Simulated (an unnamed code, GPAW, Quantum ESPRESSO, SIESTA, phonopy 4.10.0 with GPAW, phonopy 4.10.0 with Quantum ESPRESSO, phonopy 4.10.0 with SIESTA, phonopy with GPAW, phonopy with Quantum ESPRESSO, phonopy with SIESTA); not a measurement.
# Hf (Hafnium): modes at Γ in several programs

Aim: the zone-centre modes of Hf (Hafnium) from the forces on displaced atoms, in more than one program.

Method: DFT LDA, scalar-relativistic, plane waves, JTH PAW pseudopotentials (first level), in Quantum ESPRESSO 7.5.

Report form: the programs' logs are mostly left out.

**1. The structure**

The structure is hexagonal, space group P6_3/mmc (No. 194). The conventional cell has a = 3.197 Å, b = 3.197 Å, c = 5.058 Å, α = 90.00°, β = 90.00°, γ = 120.00°. Nearest to Hf lie 12 Hf at 3.13 to 3.20 Å.

**2. A first look**

A cheap run with smearing and empty bands tells whether the crystal has a gap, which sets the smearing width and the k meshes later on.

This step: DFT LDA, scalar-relativistic, plane waves, PAW; PAW set soft_1 (unnamed code).

input.yaml reads:

```yaml
crystal:
  lattice:
    - [3.1967, 0.0, 0.0]
    - [-1.59835, 2.76842341, 0.0]
    - [0.0, 0.0, 5.0578]
  atoms:
    - { symbol: Hf, position: [0.33333333, 0.66666667, 0.25] }
    - { symbol: Hf, position: [0.66666667, 0.33333333, 0.75] }
kpoints:
  mp_grid: { grid: [6, 6, 4] }
hamiltonian:
  xc: lda
  pseudopotentials: { kind: paw, paw: { folder: soft_1 }, xc_functional: pbe }
scf:
  occupations: { method: gaussian, width: 0.1 }
output:
  forces: true
  stress: true
  eigenvalues: true
```

Launch:

```sh
> dft run input.yaml --threads 2 --pin off --max-ram 5120MiB --backend cpu --events-out ev --progress --plain --runs-dir out
```

It took 1.7 s on 2 threads of Arm Neoverse V1, shared host; peak memory 0.29 GiB; 2.6 s of CPU time.

Worked out from the results:

```yaml
pressure: -7.619 GPa
volume_per_atom: 22.38 Å³
gap_on_the_k_mesh: 0 eV
```

No gap opens on this mesh, so smearing is kept; the start stands at -7.6 GPa.

**3. Relaxing the cell, Quantum ESPRESSO LDA**

A level has its own equilibrium cell, which is sought here; levels that aren't relaxed below take the first one's cell. Plane waves with JTH PAW potentials: the basis doesn't move with the atoms and converges with the cutoff.

This step: DFT LDA, scalar-relativistic, plane waves, JTH PAW pseudopotentials (Quantum ESPRESSO 7.5).

relax.py reads:

```python
import os
import numpy as np
from ase.io import read, write
from ase.calculators.espresso import Espresso, EspressoProfile
from ase.constraints import FixSymmetry
from ase.optimize import BFGS
from ase.filters import FrechetCellFilter

def calculator(label):
    return Espresso(profile=EspressoProfile(command='mpirun -n 2 pw.x -nk 2', pseudo_dir=os.path.abspath('pseudo')), directory=label,
                    pseudopotentials={'Hf': 'Hf.upf'}, kpts=(15, 15, 8),
                    input_data=dict(ecutwfc=54.0, ecutrho=270.0, occupations='smearing', smearing='fd', degauss=0.00735, conv_thr=1e-10,
                                    mixing_beta=0.7, electron_maxstep=200, tprnfor=True, tstress=True))

atoms = read('POSCAR')
atoms.set_constraint(FixSymmetry(atoms, symprec=1e-3))
atoms.calc = calculator('relax')
opt = BFGS(FrechetCellFilter(atoms), trajectory='relax.traj')
if not opt.run(fmax=0.002, steps=80):
    raise RuntimeError('relaxation not converged')
print('cell', atoms.cell.cellpar().round(4), 'volume per atom', round(atoms.get_volume() / len(atoms), 4))
```

POSCAR reads:

```
Hf
 1.0000000000000000
     3.1966999999999999    0.0000000000000000    0.0000000000000000
    -1.5983499999999999    2.7684234100000000    0.0000000000000000
     0.0000000000000000    0.0000000000000000    5.0578000000000003
 Hf 
   2
Direct
  0.3333333300000000  0.6666666700000000  0.2500000000000000
  0.6666666700000001  0.3333333300000000  0.7500000000000000
```

Launch:

```sh
> python relax.py
```

Step by step:

```csv
step,energy less that of the first step (eV),volume (Å³)
1,0.0000,44.76
2,-0.0411,43.75
3,-0.0769,41.57
4,-0.0770,41.68
5,-0.0770,41.68
6,-0.0771,41.68
```

```csv
"conventional cell, symmetrised",before,after,change
a (Å),3.197,3.119,-2.4 %
b (Å),3.197,3.119,-2.4 %
c (Å),5.058,4.947,-2.2 %
volume (Å³/atom),22.38,20.84,-6.9 %
```

The relaxed structure:

```xyz
2
Lattice="3.1190 0.0000 0.0000 -1.5595 2.7011 0.0000 0.0000 0.0000 4.9467" Properties=species:S:1:pos:R:3 pbc="T T T"
Hf    0.0000    1.8008    1.2367
Hf    1.5595    0.9004    3.7100
```

Worked out from the results:

| Item | Value |
| --- | --- |
| volume per atom | 20.84 Å³ |

The cutoff is raised for this step, since the stress converges more slowly than the forces and a low one would shrink the cell.

**4. Forces on displaced atoms, Quantum ESPRESSO LDA (own cell)**

At the zone centre all cells move alike, so single atoms of the unit cell are moved, by 0.01 Å along the few directions that symmetry leaves unlike.

forces.py reads:

```python
import os
import numpy as np
from ase.io import read, write
from ase.calculators.espresso import Espresso, EspressoProfile
from glob import glob

def calculator(label):
    return Espresso(profile=EspressoProfile(command='mpirun -n 2 pw.x -nk 2', pseudo_dir=os.path.abspath('pseudo')), directory=label,
                    pseudopotentials={'Hf': 'Hf.upf'}, kpts=(15, 15, 8),
                    input_data=dict(ecutwfc=40.0, ecutrho=200.0, occupations='smearing', smearing='fd', degauss=0.00735, conv_thr=1e-10,
                                    mixing_beta=0.7, electron_maxstep=200, tprnfor=True, tstress=False))

forces = []
for name in sorted(glob('POSCAR-*')):
    atoms = read(name, format='vasp')
    atoms.calc = calculator(name.replace('POSCAR', 'disp'))
    forces.append(atoms.get_forces())
    print(name, 'energy', round(atoms.get_potential_energy(), 6), 'eV  largest force', round(float(abs(forces[-1]).max()), 5), 'eV/A', flush=True)
np.save('forces.npy', np.array(forces))
```

POSCAR reads:

```
Hf
 1.0000000000000000
     3.1189990182568215    0.0000000000000000    0.0000000000000000
    -1.5594995091284103    2.7011323841891315    0.0000000000000000
     0.0000000000000000    0.0000000000000000    4.9466999999999990
 Hf 
   2
Direct
  0.3333333333333334  0.6666666666666666  0.2500000000000000
  0.6666666666666667  0.3333333333333333  0.7500000000000000
```

displace.py reads:

```python
import phonopy
from phonopy.interface.calculator import read_crystal_structure, write_supercells_with_displacements

cell, info = read_crystal_structure('POSCAR', interface_mode='vasp')
ph = phonopy.Phonopy(cell, supercell_matrix=[1, 1, 1], primitive_matrix='P')
ph.generate_displacements(distance=0.01)
write_supercells_with_displacements('vasp', ph.supercell, ph.supercells_with_displacements)
ph.save('phonopy_disp.yaml')
print(len(ph.supercells_with_displacements), 'displaced supercells of', len(ph.supercell), 'atoms')
```

Launch:

```sh
> python displace.py
> python forces.py
```

The largest force component is 0.037 eV/Å. The forces are taken at 40 Ry, well under the cutoff of the relaxation, so they carry a larger basis error.

**5. Force constants by phonopy, Quantum ESPRESSO LDA (own cell)**

Forces over shifts give the constants, symmetry fills in the rest, and the drift of the forces is removed so that the acoustic modes vanish at Γ.

phonons.py reads:

```python
import numpy as np
import phonopy

ph = phonopy.load('phonopy_disp.yaml', produce_fc=False, is_nac=False)
f = np.load('forces.npy')
ph.forces = f - f.mean(axis=1, keepdims=True)
ph.produce_force_constants()
ph.symmetrize_force_constants()
ph.run_qpoints([[0, 0, 0]])
print('THz', np.round(ph.qpoints.frequencies[0], 3))
ph.set_irreps([0, 0, 0], degeneracy_tolerance=0.05)
ph.show_irreps()
```

Launch:

```sh
> python phonons.py
```

Numbers from this step:

```yaml
highest_optical_zone_centre_mode_no_lo_to_term: 115.4 cm⁻¹
lowest_optical_zone_centre_mode: 70 cm⁻¹
```

No LO-TO term; unit eigenvectors of the mass-weighted matrix. Modes at Γ:

```csv
mode,frequency (cm⁻¹)
1,0.0
2,0.0
3,0.0
4,70.0
5,70.0
6,115.4
```

Displacements in mode 4 (70.0 cm⁻¹), the largest set to 1:
```
Hf1  0.00  1.00  0.00
Hf2  0.00 -1.00  0.00
```

Displacements in mode 6 (115.4 cm⁻¹), the largest set to 1:
```
Hf1  0.00  0.00  1.00
Hf2  0.00  0.00 -1.00
```

The lowest optical mode at Γ lies at 70 cm⁻¹.

**6. The level's own cell, GPAW LDA**

A level has its own equilibrium cell, which is sought here; levels that aren't relaxed below take the first one's cell. Plane waves don't move with the atoms and converge with the cutoff; the PAW setups add fixed atomic parts.

This step: DFT LDA, scalar-relativistic, plane waves, GPAW PAW setups (GPAW 26.7.0).

relax.py reads:

```python
import os
import numpy as np
from ase.io import read, write
from gpaw import GPAW, PW, FermiDirac
from ase.constraints import FixSymmetry
from ase.optimize import BFGS
from ase.filters import FrechetCellFilter

def calculator(label):
    return GPAW(mode=PW(650), xc='LDA', kpts={'size': (15, 15, 8), 'gamma': True}, occupations=FermiDirac(0.1),
                convergence={'forces': 1e-4, 'density': 1e-7}, maxiter=200, txt=label + '.txt')

atoms = read('POSCAR')
atoms.set_constraint(FixSymmetry(atoms, symprec=1e-3))
atoms.calc = calculator('relax')
opt = BFGS(FrechetCellFilter(atoms), trajectory='relax.traj')
if not opt.run(fmax=0.002, steps=80):
    raise RuntimeError('relaxation not converged')
print('cell', atoms.cell.cellpar().round(4), 'volume per atom', round(atoms.get_volume() / len(atoms), 4))
```

POSCAR is that of step 4.

Launch:

```sh
> mpirun -n 2 gpaw python relax.py
```

Step by step:

```csv
step,energy less that of the first step (eV),volume (Å³)
1,0.0000,41.68
2,-0.0001,41.73
3,-0.0002,41.82
4,-0.0002,41.83
5,-0.0002,41.83
```

```csv
"conventional cell, symmetrised",before,after,change
a (Å),3.119,3.123,+0.1 %
b (Å),3.119,3.123,+0.1 %
c (Å),4.947,4.951,+0.1 %
volume (Å³/atom),20.84,20.91,+0.4 %
```

The relaxed structure:

```
Hf
1.0
     3.12314    0.00000    0.00000
    -1.56157    2.70472    0.00000
     0.00000    0.00000    4.95140
Hf
2
Direct
  0.33333 0.66667 0.25000
  0.66667 0.33333 0.75000
```

Numbers from this step:

```yaml
volume_per_atom: 20.91 Å³
```

Its volume is 0.4 % above that of the first level. The cutoff is raised for this step, since the stress converges more slowly than the forces and a low one would shrink the cell.

**7. Displaced cells, GPAW LDA (own cell)**

forces.py reads:

```python
import os
import numpy as np
from ase.io import read, write
from gpaw import GPAW, PW, FermiDirac
from glob import glob
from ase.parallel import parprint, world

def calculator(label):
    return GPAW(mode=PW(600), xc='LDA', kpts={'size': (15, 15, 8), 'gamma': True}, occupations=FermiDirac(0.1),
                convergence={'forces': 1e-4, 'density': 1e-7}, maxiter=200, txt=label + '.txt')

forces = []
for name in sorted(glob('POSCAR-*')):
    atoms = read(name, format='vasp')
    atoms.calc = calculator(name.replace('POSCAR', 'disp'))
    forces.append(atoms.get_forces())
    parprint(name, 'energy', round(atoms.get_potential_energy(), 6), 'eV  largest force', round(float(abs(forces[-1]).max()), 5), 'eV/A', flush=True)
if world.rank == 0:
    np.save('forces.npy', np.array(forces))
```

POSCAR reads:

```
Hf
 1.0000000000000000
     3.1231409236724024    0.0000000000000000    0.0000000000000000
    -1.5615704868362015    2.7047193650653405    0.0000000000000000
     0.0000000000000000    0.0000000000000000    4.9513968999999989
 Hf 
   2
Direct
  0.3333333333333333  0.6666666666666666  0.2500000000000000
  0.6666666666666665  0.3333333333333333  0.7500000000000000
```

displace.py is that of step 4.

Launch:

```sh
> python displace.py
> mpirun -n 2 gpaw python forces.py
```

Numbers from this step:

```
net force left over, by displaced cell : 0 eV/Å
```

The largest force component is 0.037 eV/Å.

**8. Force constants by phonopy, GPAW LDA (own cell)**

phonons.py is that of step 5.

Launch:

```sh
> python phonons.py
```

Numbers from this step:

```
highest optical zone-centre mode (no LO-TO term) : 115.8 cm⁻¹
lowest optical zone-centre mode                  : 70.91 cm⁻¹
```

No LO-TO term; unit eigenvectors of the mass-weighted matrix. Modes at Γ:

```csv
mode,frequency (cm⁻¹)
1,0.0
2,0.0
3,0.0
4,70.9
5,70.9
6,115.8
```

The highest optical mode goes from 115.4 cm⁻¹ in the first level to 115.8 cm⁻¹, in a cell 0.4 % larger.

**9. Side by side: Quantum ESPRESSO LDA JTH PAW 40 (own cell) and GPAW LDA 600 (own cell)**

Modes are matched by rank at each shared wavevector, so modes of unlike symmetry can be paired where their order differs.

Worked out from the results:

```yaml
root_mean_square_difference: 0.77 cm⁻¹
largest_difference: 0.91 cm⁻¹
```

Mode numbers are those of the first run; the acoustic modes at Γ are left out. Frequencies side by side, by row:

```csv
q (reciprocal lattice),mode,Quantum ESPRESSO LDA JTH PAW 40 (own cell) (cm⁻¹),GPAW LDA 600 (own cell) (cm⁻¹)
0 0 0,4,70,70.91
0 0 0,5,70,70.91
0 0 0,6,115.4,115.8
```

The largest difference on the solved modes is 0.91 cm⁻¹, 0.79 % of the first level's highest frequency.

**10. Displaced cells, SIESTA LDA DZP**

Strictly confined atomic orbitals (DZP) keep the basis small; forces then carry an error of the basis and a ripple from the real-space grid.

This step: DFT LDA, numerical atomic orbitals (DZP), PseudoDojo norm-conserving pseudopotentials converted to PSML (SIESTA 5.4.2).

forces.py reads:

```python
import os
import numpy as np
from ase.io import read, write
from ase.units import Rydberg
from ase.calculators.siesta import Siesta
from ase.calculators.siesta.parameters import Species
from glob import glob

def calculator(label):
    return Siesta(label='siesta', directory=label, command='mpirun -n 2 siesta < PREFIX.fdf > PREFIX.out', xc='PW92', basis_set='DZP',
                  energy_shift=0.005 * Rydberg, mesh_cutoff=800 * Rydberg, spin='non-polarized', pseudo_path=os.path.abspath('pseudo'), symlink_pseudos=True,
                  species=[Species(symbol=e, basis_set='DZP', pseudopotential=e + '.psml') for e in ['Hf']],
                  fdf_arguments={'kgrid.MonkhorstPack': ['15 0 0 0.0', '0 15 0 0.0', '0 0 8 0.0'], 'SCF.DM.Tolerance': 1e-6, 'MaxSCFIterations': 200, 'SCF.MustConverge': True,
                                 'ElectronicTemperature': '0.1 eV', 'SCF.Mixer.Weight': 0.2, 'SCF.Mixer.History': 8, 'Diag.ParallelOverK': True,
                                 'Grid.CellSampling': ['0.5 0.5 0.0', '0.5 0.0 0.5', '0.0 0.5 0.5']})

forces = []
for name in sorted(glob('POSCAR-*')):
    atoms = read(name, format='vasp')
    atoms.calc = calculator(name.replace('POSCAR', 'disp'))
    forces.append(atoms.get_forces())
    print(name, 'energy', round(atoms.get_potential_energy(), 6), 'eV  largest force', round(float(abs(forces[-1]).max()), 5), 'eV/A', flush=True)
np.save('forces.npy', np.array(forces))
```

POSCAR reads:

```
Hf
 1.0000000000000000
     3.1189990182568215    0.0000000000000000    0.0000000000000000
    -1.5594995091284103    2.7011323841891315    0.0000000000000000
     0.0000000000000000    0.0000000000000000    4.9466999999999990
 Hf 
   2
Direct
  0.3333333333333334  0.6666666666666666  0.2500000000000000
  0.6666666666666667  0.3333333333333333  0.7500000000000000
```

displace.py is that of step 7.

Launch:

```sh
> python displace.py
> python forces.py
```

Numbers from this step:

| Quantity | Value |
| --- | --- |
| net force left over, by displaced cell | 7.00e-5 eV/Å |

The largest force component is 0.041 eV/Å.

**11. Force constants by phonopy, SIESTA LDA DZP**

phonons.py is that of step 8.

Launch:

```sh
> python phonons.py
```

Numbers from this step:

```yaml
highest_optical_zone_centre_mode_no_lo_to_term: 121.7 cm⁻¹
lowest_optical_zone_centre_mode: 71.14 cm⁻¹
```

No LO-TO term; unit eigenvectors of the mass-weighted matrix. Modes at Γ:

```csv
mode,frequency (cm⁻¹)
1,0.0
2,0.0
3,0.0
4,71.1
5,71.1
6,121.7
```

The highest optical mode goes from 115 cm⁻¹ in the first level to 122 cm⁻¹ in the same cell.

**12. Side by side: Quantum ESPRESSO LDA JTH PAW 40 (own cell) and SIESTA LDA DZP**

Modes are paired by rank here, not by symmetry.

Numbers from this step:

```
root-mean-square difference : 3.78 cm⁻¹
largest difference          : 6.35 cm⁻¹
```

Mode numbers are those of the first run; the acoustic modes at Γ are left out. Frequencies side by side, by row:

```csv
q (reciprocal lattice),mode,Quantum ESPRESSO LDA JTH PAW 40 (own cell) (cm⁻¹),SIESTA LDA DZP (cm⁻¹)
0 0 0,4,70,71.14
0 0 0,5,70,71.14
0 0 0,6,115.4,121.7
```

The largest difference on the solved modes is 6.3 cm⁻¹, 5.5 % of the first level's highest frequency, between 115 and 122 cm⁻¹ as paired by rank.

**13. All levels side by side**

Results are set side by side.

Optical modes at the zone centre, no LO-TO term. Levels:

```csv
level,volume (Å³/atom),highest (cm⁻¹),median (cm⁻¹),lowest optical (cm⁻¹),imaginary modes
Quantum ESPRESSO LDA JTH PAW 40 (own cell),20.84,115.4,70,70,0
GPAW LDA 600 (own cell),20.91,115.8,70.9,70.9,0
SIESTA LDA DZP,20.84,121.7,71.1,71.1,0
```

The highest mode spans 115.4 to 121.7 cm⁻¹ over the rows.

**14. Summary of results**

```
space group after relaxation                                                : P6_3/mmc
highest and lowest optical mode, Quantum ESPRESSO LDA JTH PAW 40 (own cell) : 115 and 70 cm⁻¹
highest and lowest optical mode, GPAW LDA 600 (own cell)                    : 116 and 71 cm⁻¹
highest and lowest optical mode, SIESTA LDA DZP                             : 122 and 71 cm⁻¹
highest optical zone-centre mode (no LO-TO term) (first level)              : 115.4 cm⁻¹
```

With Quantum ESPRESSO LDA the optical modes of Hf (Hafnium) at the zone centre run from 70 to 115 cm⁻¹, so it is stable at Γ. In the first level's cell, SIESTA LDA DZP misses Quantum ESPRESSO LDA JTH PAW 40 by 3.3 % of its highest frequency (root mean square). Each in its own relaxed cell, GPAW LDA 600 misses Quantum ESPRESSO LDA JTH PAW 40 by 0.67 % of its highest frequency (root mean square). GPAW LDA 600 (own cell) and SIESTA LDA DZP stand 3.0 % apart by the same measure. Where modes are paired by rank, a crossing of modes can hide larger changes than these shares show. No row of the table has an imaginary mode at the zone centre; other wavevectors were not solved. These are harmonic frequencies at zero temperature: anharmonic shifts and linewidths and thermal expansion are left out. Spin-orbit coupling is left out, which can matter for the heavy elements here. In a metal the frequencies hang on the k mesh and the smearing, most of all near Kohn anomalies. The unnamed code's run uses PAW files made for PBE under another functional. The electrons are smeared by 0.1 eV in the forces, which acts like an electron temperature; in a metal or semimetal, modes can move by several per cent with it and with the k mesh.

[Host names and launcher messages were left out of these logs when they were recorded.]

[Logs are printed without paths, hosts, clocks, repeated set-up lines and the standing remarks that a program may print on its own settings, such as how far it seeks lower states.]

[Hosts, paths, dates, database ids (printed as entryN), source tags and the programs' standing remarks are cut or masked in the printed files.]
